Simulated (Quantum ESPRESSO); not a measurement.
# BN (F-43m): phonons by level of theory, part 3 of 4

How much do the vibrations of BN (F-43m) move from one level of theory to another?

Quantum ESPRESSO 7.5; DFT LDA, scalar-relativistic, plane waves, PseudoDojo norm-conserving pseudopotentials.

So far, mean static dielectric tensor (ions relaxed, fixed cell): step 6 (zone-centre analysis) 6.68.

## Step 8: Relaxing the cell and atoms, PBE, PseudoDojo NC

Each level has its own equilibrium cell, and frequencies belong to that cell.

The potential files change with the level, under the same file names as before.

This step: DFT PBE, scalar-relativistic, plane waves, PseudoDojo norm-conserving pseudopotentials (Quantum ESPRESSO 7.5).

Contents of relax.in:

```
&control
   calculation = 'vc-relax'
   prefix = 'x'
   outdir = './tmp'
   pseudo_dir = './pseudo'
   tprnfor = .true.
   tstress = .true.
   forc_conv_thr = 2.0d-05
   etot_conv_thr = 1.0d-07
   nstep = 40
/
&system
   ibrav = 0
   nat = 2
   ntyp = 2
   ecutwfc = 101
   occupations = 'fixed'
   nbnd = 6
/
&electrons
   conv_thr = 1.0d-11
   mixing_beta = 0.7
   electron_maxstep = 100
/
&ions
/
&cell
   press_conv_thr = 0.2
/
ATOMIC_SPECIES
 B      10.8100  B.upf
 N      14.0070  N.upf
CELL_PARAMETERS angstrom
     0.000000000    1.790664547    1.790664547
     1.790664547    0.000000000    1.790664547
     1.790664547    1.790664547    0.000000000
ATOMIC_POSITIONS crystal
 B      0.000000000   0.000000000   0.000000000
 N      0.750000000   0.750000000   0.750000000
K_POINTS automatic
 10 10 10 0 0 0
```

Launch:

```console
> OMP_NUM_THREADS=1 mpirun -n 4 pw.x -nk 4 -in relax.in > relax.out
```

Log:

```text
[banners, grids, parts of the stress and lines that vanish by symmetry left out]
[banner, memory and clock lines left out]
Program PWSCF v.7.5

[...]
kinetic-energy cutoff     =     101.0000  Ry
     charge density cutoff     =     404.0000  Ry
     scf convergence threshold =      1.0E-11
[...]
energy convergence thresh.=      1.0E-07
     force convergence thresh. =      2.0E-05
     press convergence thresh. =      2.0E-01
     Exchange-correlation= PBE
                           (   1   4   3   4   0   0   0)
[...]
24 Sym. Ops. (no inversion) found
[...]
number of k points=    47
[...]
c_bands:  1 eigenvalues not converged
[...]
End of self-consistent calculation
[...]
highest occupied, lowest unoccupied level (ev):    11.6106   16.1794
!    total energy              =     -26.80436892 Ry
[...]
convergence has been achieved in  12 iterations
[...]
atom    1 type  1   force =     0.00000000    0.00000000   -0.00000000
     atom    2 type  2   force =     0.00000000    0.00000000    0.00000000
     Total force =     0.000000     Total SCF correction =     0.000000
[...]
total   stress  (Ry/bohr**3)                   (kbar)     P=      138.54
[...]
number of bfgs steps    =   0
[...]
CELL_PARAMETERS (angstrom)
[...]
ATOMIC_POSITIONS (crystal)
B                0.0000000000       -0.0000000000        0.0000000000
N                0.7500000000        0.7500000000        0.7500000000
[...]
New effective cutoffs (rho, wfc):  385.04   96.39
[...]
End of self-consistent calculation
[...]
highest occupied, lowest unoccupied level (ev):    10.5002   14.9810
!    total energy              =     -26.80442805 Ry
[...]
convergence has been achieved in   9 iterations
[...]
atom    1 type  1   force =     0.00000000   -0.00000000   -0.00000000
     atom    2 type  2   force =     0.00000000   -0.00000000    0.00000000
     Total force =     0.000000     Total SCF correction =     0.000000
[...]
total   stress  (Ry/bohr**3)                   (kbar)     P=     -121.27
[...]
number of bfgs steps    =   1
[...]
CELL_PARAMETERS (angstrom)
[...]
ATOMIC_POSITIONS (crystal)
B               -0.0000000000        0.0000000000       -0.0000000000
N                0.7500000000        0.7500000000        0.7500000000
[...]
New effective cutoffs (rho, wfc):  394.11   98.66
[...]
End of self-consistent calculation
[...]
highest occupied, lowest unoccupied level (ev):    11.0472   15.5726
!    total energy              =     -26.80563307 Ry
[...]
convergence has been achieved in   6 iterations
[...]
atom    1 type  1   force =     0.00000000    0.00000000    0.00000000
     atom    2 type  2   force =    -0.00000000    0.00000000   -0.00000000
     Total force =     0.000000     Total SCF correction =     0.000000
[...]
total   stress  (Ry/bohr**3)                   (kbar)     P=        0.29
[...]
number of bfgs steps    =   3
[...]
small trust_radius: resetting bfgs history
[...]
CELL_PARAMETERS (angstrom)
[...]
ATOMIC_POSITIONS (crystal)
[...]
New effective cutoffs (rho, wfc):  394.07   98.65
[...]
End of self-consistent calculation
[...]
highest occupied, lowest unoccupied level (ev):    11.0449   15.5701
!    total energy              =     -26.80563307 Ry
[...]
convergence has been achieved in   6 iterations
[...]
atom    1 type  1   force =    -0.00000000   -0.00000000   -0.00000000
     atom    2 type  2   force =     0.00000000    0.00000000    0.00000000
     Total force =     0.000000     Total SCF correction =     0.000000
[...]
total   stress  (Ry/bohr**3)                   (kbar)     P=       -0.26
[...]
number of bfgs steps    =   4
[...]
Message from routine bfgs :: compute_trust_radius:
[...]
small trust_radius: resetting bfgs history
[...]
CELL_PARAMETERS (angstrom)
[...]
ATOMIC_POSITIONS (crystal)
[...]
New effective cutoffs (rho, wfc):  394.10   98.66
[...]
End of self-consistent calculation
[...]
highest occupied, lowest unoccupied level (ev):    11.0470   15.5723
!    total energy              =     -26.80563307 Ry
[...]
convergence has been achieved in   6 iterations
[...]
atom    1 type  1   force =    -0.00000000   -0.00000000   -0.00000000
     atom    2 type  2   force =     0.00000000    0.00000000    0.00000000
     Total force =     0.000000     Total SCF correction =     0.000000
[...]
total   stress  (Ry/bohr**3)                   (kbar)     P=        0.23
[...]
Message from routine bfgs:
[...]
bfgs failed after   6 scf cycles and   5 bfgs steps, convergence not achieved
[...]
End of BFGS Geometry Optimization
     Final enthalpy           =     -26.8056330689 Ry
     File ./tmp/x.bfgs deleted, as requested
[...]
CELL_PARAMETERS (angstrom)
[...]
ATOMIC_POSITIONS (crystal)
B               -0.0000000000       -0.0000000000       -0.0000000000
N                0.7500000000        0.7500000000        0.7500000000
[...]
XML data file, charge density, pseudopotentials, collected wavefunctions
```

Elapsed: 8.4 s, on 4 MPI ranks of Intel Xeon Platinum 8488C (Sapphire Rapids), shared host.

The run stopped without converging: the BFGS search stopped short of its thresholds.

Forces and stress had fallen to the noise beside the minimum, so the last cell was taken on.

Over 6 steps the volume went from 5.742 to 5.946 Å³ an atom and the energy fell by 8.60 meV an atom.

## Step 9: Ground state, PBE, PseudoDojo NC

Contents of scf.in:

```
&control
   calculation = 'scf'
   prefix = 'x'
   outdir = './tmp'
   pseudo_dir = './pseudo'
   tprnfor = .true.
   tstress = .true.
/
&system
   ibrav = 0
   nat = 2
   ntyp = 2
   ecutwfc = 84.0
   occupations = 'fixed'
   nbnd = 6
/
&electrons
   conv_thr = 1.0d-12
   mixing_beta = 0.7
   electron_maxstep = 100
/
ATOMIC_SPECIES
 B      10.8100  B.upf
 N      14.0070  N.upf
CELL_PARAMETERS angstrom
     0.000000000    1.811629619    1.811629619
     1.811629619    0.000000000    1.811629619
     1.811629619    1.811629619    0.000000000
ATOMIC_POSITIONS crystal
 B      0.000000000   0.000000000   0.000000000
 N      0.750000000   0.750000000   0.750000000
K_POINTS automatic
 10 10 10 0 0 0
```

Launch:

```console
> OMP_NUM_THREADS=1 mpirun -n 4 pw.x -nk 4 -in scf.in > scf.out
```

Log:

```text
[banners, grids, parts of the stress and lines that vanish by symmetry left out]
[banner, memory and clock lines left out]
Program PWSCF v.7.5

[...]
kinetic-energy cutoff     =      84.0000  Ry
     charge density cutoff     =     336.0000  Ry
     scf convergence threshold =      1.0E-12
[...]
Exchange-correlation= PBE
                           (   1   4   3   4   0   0   0)
[...]
24 Sym. Ops. (no inversion) found
[...]
number of k points=    47
[...]
c_bands:  1 eigenvalues not converged
[...]
End of self-consistent calculation
[...]
highest occupied, lowest unoccupied level (ev):    11.0470   15.5724
!    total energy              =     -26.80561628 Ry
[...]
convergence has been achieved in  15 iterations
[...]
atom    1 type  1   force =    -0.00000000   -0.00000000   -0.00000000
     atom    2 type  2   force =     0.00000000    0.00000000   -0.00000000
     Total force =     0.000000     Total SCF correction =     0.000000
[...]
total   stress  (Ry/bohr**3)                   (kbar)     P=        0.42
[...]
XML data file, charge density, pseudopotentials, collected wavefunctions
```

Elapsed: 4.5 s, on 4 MPI ranks; 16 s of CPU time.

Numbers from this step:

- volume per atom: 5.946 Å³
- pressure: 0.042 GPa
- gap on the k-mesh: 4.525 eV

## Step 10: Linear response at Γ, PBE, PseudoDojo NC

It starts from a fresh copy of the ground state of step 9.

Contents of ph.in:

```
phonons
&inputph
   prefix = 'x'
   outdir = './tmp'
   fildyn = 'g.dyn'
   tr2_ph = 1.0d-18
   epsil = .true.
/
0.000000000000 0.000000000000 0.000000000000
```

Launch:

```console
> OMP_NUM_THREADS=1 mpirun -n 4 ph.x -nk 4 -in ph.in > ph.out
```

Log:

```text
[banners, grids, parts of the stress and lines that vanish by symmetry left out]
[banner, memory and clock lines left out]
Program PHONON v.7.5

[...]
Exchange-correlation= PBE
                           (   1   4   3   4   0   0   0)
[...]
kinetic-energy cut-off    =      84.0000  Ry
     charge density cut-off    =     336.0000  Ry
     convergence threshold     =      1.0E-18
[...]
Exchange-correlation= PBE
                           (   1   4   3   4   0   0   0)
[...]
q = (   0.0000000   0.0000000   0.0000000 )
     25 Sym.Ops. (with q -> -q+G )
     G cutoff =  199.5015  (   8363 G-vectors)     FFT grid: ( 30, 30, 30)
     number of k points=    47
[...]
Mode symmetry, T_d (-43m)  point group:
[...]
Dielectric constant
[...]
End of electric fields calculation
          Dielectric constant in cartesian axis
          (       4.552228285      -0.000000000       0.000000000 )
[...]
Ey  (        0.00000        1.90991        0.00000 )
      Ez  (        0.00000        0.00000        1.90991 )
           atom    2  N     Mean Z*:       -1.91045
      Ex  (       -1.91045        0.00000        0.00000 )
      Ey  (        0.00000       -1.91045        0.00000 )
      Ez  (        0.00000        0.00000       -1.91045 )
          Effective charges Sum: Mean:       -0.00054
[...]
Effective charges (d Force / dE) in cartesian axis with asr applied:
           atom    1  B     Mean Z*:        1.91018
[...]
atom    2  N     Mean Z*:       -1.91018
[...]
q = (    0.000000000   0.000000000   0.000000000 )
[...]
freq (    1) =       0.015931 [THz] =       0.531389 [cm-1]
     freq (    2) =       0.015931 [THz] =       0.531389 [cm-1]
     freq (    3) =       0.015931 [THz] =       0.531389 [cm-1]
     freq (    4) =      30.859842 [THz] =    1029.373528 [cm-1]
     freq (    5) =      30.859842 [THz] =    1029.373528 [cm-1]
     freq (    6) =      30.859842 [THz] =    1029.373528 [cm-1]
[...]
Mode symmetry, T_d (-43m)  point group:
     freq (   1-   3) =          0.5  [cm-1]   --> T_2  G_15 P_4   I+R
     freq (   4-   6) =       1029.4  [cm-1]   --> T_2  G_15 P_4   I+R
```

The job ended after 18 s (4 MPI ranks).

Numbers from this step:

```yaml
miss_of_the_charge_sum_rule: 5.40e-4 e
largest_acoustic_frequency_at_the_zone_centre_before_the_sum_rule: 0.53 cm⁻¹
highest_optical_zone_centre_mode_no_lo_to_term: 1029 cm⁻¹
lowest_optical_zone_centre_mode: 1029 cm⁻¹
mean_high_frequency_dielectric_constant: 4.552
largest_born_charge_in_size_third_of_the_trace: 1.910 e
```

Born charge (rows field, columns displacement), before the sum rule (e), principal values of the symmetric part by kind of site:

```
atom  atoms with these values    low  middle   high   mean
  B1                        1   1.91    1.91   1.91   1.91
  N2                        1  -1.91   -1.91  -1.91  -1.91
```

In full for N2:

```
-1.91  0.00  0.00
 0.00 -1.91  0.00
 0.00  0.00 -1.91
```

The acoustic modes at Γ come out as far as 0.5 cm⁻¹ from zero, where they should vanish, a small numerical error; the Born charges miss their sum rule by 5.4e-4 e, which is good.

## Step 11: Modes with the sum rule, PBE, PseudoDojo NC

Contents of dynmat.in:

```
&input
   fildyn = 'g.dyn'
   asr = 'simple'
   fileig = 'dynmat.eig'
   lperm = .true.
/
```

Launch:

```console
> dynmat.x -in dynmat.in > dynmat.out
```

Log:

```text
[banners, grids, parts of the stress and lines that vanish by symmetry left out]
[banner, memory and clock lines left out]
Program DYNMAT v.7.5

     Reading Dynamical Matrix from file g.dyn
     ...Force constants read
     ...epsilon and Z* read
     A direction for q was not specified:TO-LO splitting will be absent

     Polarizability (A^3 units)
     multiply by 0.457860 for Clausius-Mossotti correction
         3.361470   -0.000000    0.000000
        -0.000000    3.361470    0.000000
[...]
IR activities are in (D/A)^2/amu units

# mode   [cm-1]    [THz]      IR
    1      0.00    0.0000    0.0000
    2      0.00    0.0000    0.0000
    3      0.00    0.0000    0.0000
    4   1029.37   30.8598   13.7974
    5   1029.37   30.8598   13.7974
    6   1029.37   30.8598   13.7974

Electronic dielectric permittivity tensor (relative, adimensional)
[...]
... with zone-center polar mode contributions
[...]
0.000000    6.887651    0.000000
         0.000000    0.000000    6.887651
```

Wall time 0.77 s (1 thread).

This step gave:

```
mean static dielectric constant : 6.888
```

Unit eigenvectors of the mass-weighted matrix after the sum rule; no LO-TO term. Modes at Γ, with each element's share of the kinetic energy:

```
mode  frequency (cm⁻¹)  symmetry  B %  N %
   1               0.0  acoustic   44   56
   2               0.0  acoustic   44   56
   3               0.0  acoustic   44   56
   4            1029.4        T2   56   44
   5            1029.4        T2   56   44
   6            1029.4        T2   56   44
```

With PBE and PseudoDojo NC the highest optical mode lies at 1029 cm⁻¹, -3.7 % from the first level, in a cell 3.6 % larger.

## Step 12: Check by a frozen phonon, PBE, PseudoDojo NC

The atoms are moved along one mode, by 0.015 Å at most in any Cartesian component, and the restoring forces give its frequency without the response code: a check of the response kernel of this functional.

Contents of frozen.in:

```
&control
   calculation = 'scf'
   prefix = 'x'
   outdir = './tmp'
   pseudo_dir = './pseudo'
   tprnfor = .true.
/
&system
   ibrav = 0
   nat = 2
   ntyp = 2
   ecutwfc = 84.0
   occupations = 'fixed'
   nbnd = 6
/
&electrons
   conv_thr = 1.0d-11
   mixing_beta = 0.7
   electron_maxstep = 100
/
ATOMIC_SPECIES
 B      10.8100  B.upf
 N      14.0070  N.upf
CELL_PARAMETERS angstrom
     0.000000000    1.811629619    1.811629619
     1.811629619    0.000000000    1.811629619
     1.811629619    1.811629619    0.000000000
ATOMIC_POSITIONS crystal
 B      0.007342354  -0.005140918   0.000937484
 N      0.744333166   0.753967230   0.749276859
K_POINTS automatic
 10 10 10 0 0 0
```

Launch:

```console
> OMP_NUM_THREADS=1 mpirun -n 4 pw.x -nk 4 -in frozen.in > frozen.out
```

Log:

```text
[banner, memory and clock lines left out]
Program PWSCF v.7.5

     G-vector sticks info

     bravais-lattice index     =            0
     lattice parameter (alat)  =       4.8415  a.u.
     unit-cell volume          =      80.2481 (a.u.)^3
     number of atoms/cell      =            2
     number of atomic types    =            2
     number of electrons       =         8.00
     number of Kohn-Sham states=            6
     kinetic-energy cutoff     =      84.0000  Ry
     charge density cutoff     =     336.0000  Ry
     scf convergence threshold =      1.0E-11
     mixing beta               =       0.7000
     number of iterations used =            8  plain     mixing
     Exchange-correlation= PBE
                           (   1   4   3   4   0   0   0)

     celldm(1)=   4.841537  celldm(2)=   0.000000  celldm(3)=   0.000000
     celldm(4)=   0.000000  celldm(5)=   0.000000  celldm(6)=   0.000000

     crystal axes: (cart. coord. in units of alat)
               a(1) = (   0.000000   0.707107   0.707107 )
               a(2) = (   0.707107   0.000000   0.707107 )
               a(3) = (   0.707107   0.707107   0.000000 )

     reciprocal axes: (cart. coord. in units 2 pi/alat)
               b(1) = ( -0.707107  0.707107  0.707107 )
               b(2) = (  0.707107 -0.707107  0.707107 )
               b(3) = (  0.707107  0.707107 -0.707107 )

     PseudoPot. # 1 for B  read from file:
     ./pseudo/B.upf
     Pseudo is Norm-conserving + core correction, Zval =  3.0
     Using radial grid of 1534 points,  4 beta functions with:
                l(1) =   0
                l(2) =   0
                l(3) =   1
                l(4) =   1

     PseudoPot. # 2 for N  read from file:
     ./pseudo/N.upf
     Pseudo is Norm-conserving + core correction, Zval =  5.0
     Using radial grid of 1058 points,  4 beta functions with:
                l(1) =   0
                l(2) =   0
                l(3) =   1
                l(4) =   1

     atomic species   valence    mass     pseudopotential
     B                 3.00    10.81000     B ( 1.00)
     N                 5.00    14.00700     N ( 1.00)

     No symmetry found

   Cartesian axes

     site n.     atom                  positions (alat units)
         1        B      tau(   1) = (  -0.0029723   0.0058547   0.0015567  )
         2        N      tau(   2) = (   1.0629541   1.0561418   1.0594584  )

     number of k points=   504

     Number of k-points >= 100: set verbosity='high' to print them.

     Dense  grid:     8363 G-vectors     FFT dimensions: (  30,  30,  30)

     Initial potential from superposition of free atoms

     starting charge       7.9997, renormalised to       8.0000
     Starting wfcs are    8 randomized atomic wfcs

     per-process dynamical memory:    22.5 Mb

     Self-consistent Calculation

     iteration #  1     ecut=    84.00 Ry     beta= 0.70
     Davidson diagonalization with overlap
     ethr =  1.00E-02,  avg # of iterations =  3.2

     total energy              =     -26.74294146 Ry
     estimated scf accuracy    <       0.21178975 Ry

     iteration #  2     ecut=    84.00 Ry     beta= 0.70
     Davidson diagonalization with overlap
     ethr =  2.65E-03,  avg # of iterations =  2.0

     total energy              =     -26.79439525 Ry
     estimated scf accuracy    <       0.06313909 Ry

     iteration #  3     ecut=    84.00 Ry     beta= 0.70
     Davidson diagonalization with overlap
     ethr =  7.89E-04,  avg # of iterations =  1.3

     total energy              =     -26.80367095 Ry
     estimated scf accuracy    <       0.00138445 Ry

     iteration #  4     ecut=    84.00 Ry     beta= 0.70
     Davidson diagonalization with overlap
     ethr =  1.73E-05,  avg # of iterations =  6.9

     total energy              =     -26.80448502 Ry
     estimated scf accuracy    <       0.00130392 Ry

     iteration #  5     ecut=    84.00 Ry     beta= 0.70
     Davidson diagonalization with overlap
     ethr =  1.63E-05,  avg # of iterations =  2.0

     total energy              =     -26.80477121 Ry
     estimated scf accuracy    <       0.00000280 Ry

     iteration #  6     ecut=    84.00 Ry     beta= 0.70
     Davidson diagonalization with overlap
     c_bands:  1 eigenvalues not converged
     c_bands:  1 eigenvalues not converged
     c_bands:  1 eigenvalues not converged
     ethr =  3.50E-08,  avg # of iterations =  6.5

     total energy              =     -26.80477750 Ry
     estimated scf accuracy    <       0.00000739 Ry

     iteration #  7     ecut=    84.00 Ry     beta= 0.70
     Davidson diagonalization with overlap
     ethr =  3.50E-08,  avg # of iterations =  2.3

     total energy              =     -26.80477897 Ry
     estimated scf accuracy    <          3.8E-09 Ry

     iteration #  8     ecut=    84.00 Ry     beta= 0.70
     Davidson diagonalization with overlap
     ethr =  4.80E-11,  avg # of iterations =  7.0

     total energy              =     -26.80477898 Ry
     estimated scf accuracy    <       0.00000011 Ry

     iteration #  9     ecut=    84.00 Ry     beta= 0.70
     Davidson diagonalization with overlap
     ethr =  4.80E-11,  avg # of iterations =  4.5

     total energy              =     -26.80477900 Ry
     estimated scf accuracy    <          8.2E-10 Ry

     iteration # 10     ecut=    84.00 Ry     beta= 0.70
     Davidson diagonalization with overlap
     ethr =  1.03E-11,  avg # of iterations =  1.5

     total energy              =     -26.80477900 Ry
     estimated scf accuracy    <          5.9E-11 Ry

     iteration # 11     ecut=    84.00 Ry     beta= 0.70
     Davidson diagonalization with overlap
     ethr =  7.36E-13,  avg # of iterations =  3.0

     End of self-consistent calculation

     Number of k-points >= 100: set verbosity='high' to print the bands.

     highest occupied, lowest unoccupied level (ev):    11.2854   15.5606

!    total energy              =     -26.80477900 Ry
     estimated scf accuracy    <          1.2E-12 Ry

     The total energy is the sum of the following terms:
     one-electron contribution =       4.60934871 Ry
     hartree contribution      =       3.59817547 Ry
     xc contribution           =      -8.73425639 Ry
     ewald contribution        =     -26.27804680 Ry

     convergence has been achieved in  11 iterations

     Forces acting on atoms (cartesian axes, Ry/au):

     atom    1 type  1   force =     0.01318308   -0.02489975   -0.00787407
     atom    2 type  2   force =    -0.01318308    0.02489975    0.00787407

     Total force =     0.041371     Total SCF correction =     0.000000

     XML data file, charge density, pseudopotentials, collected wavefunctions
```

Run time: 17 s. Hardware: 4 MPI ranks; 68 s of CPU time.

Numbers from this step:

| Quantity | Value |
| --- | --- |
| gap on the k-mesh | 4.275 eV |
| frequency from the forces | 1046 cm⁻¹ |
| frequency from linear response | 1029 cm⁻¹ |

The forces give 1045.7 cm⁻¹ against 1029.4 cm⁻¹ from linear response after the sum rule.

[end of part 3 of 4]

[Host names and launcher messages were left out of these logs when they were recorded.]

[Logs are printed without paths, hosts, clocks, repeated set-up lines and the standing remarks that a program may print on its own settings, such as how far it seeks lower states.]

[Hosts, paths, dates, database ids (printed as entryN), source tags and the programs' standing remarks are cut or masked in the printed files.]
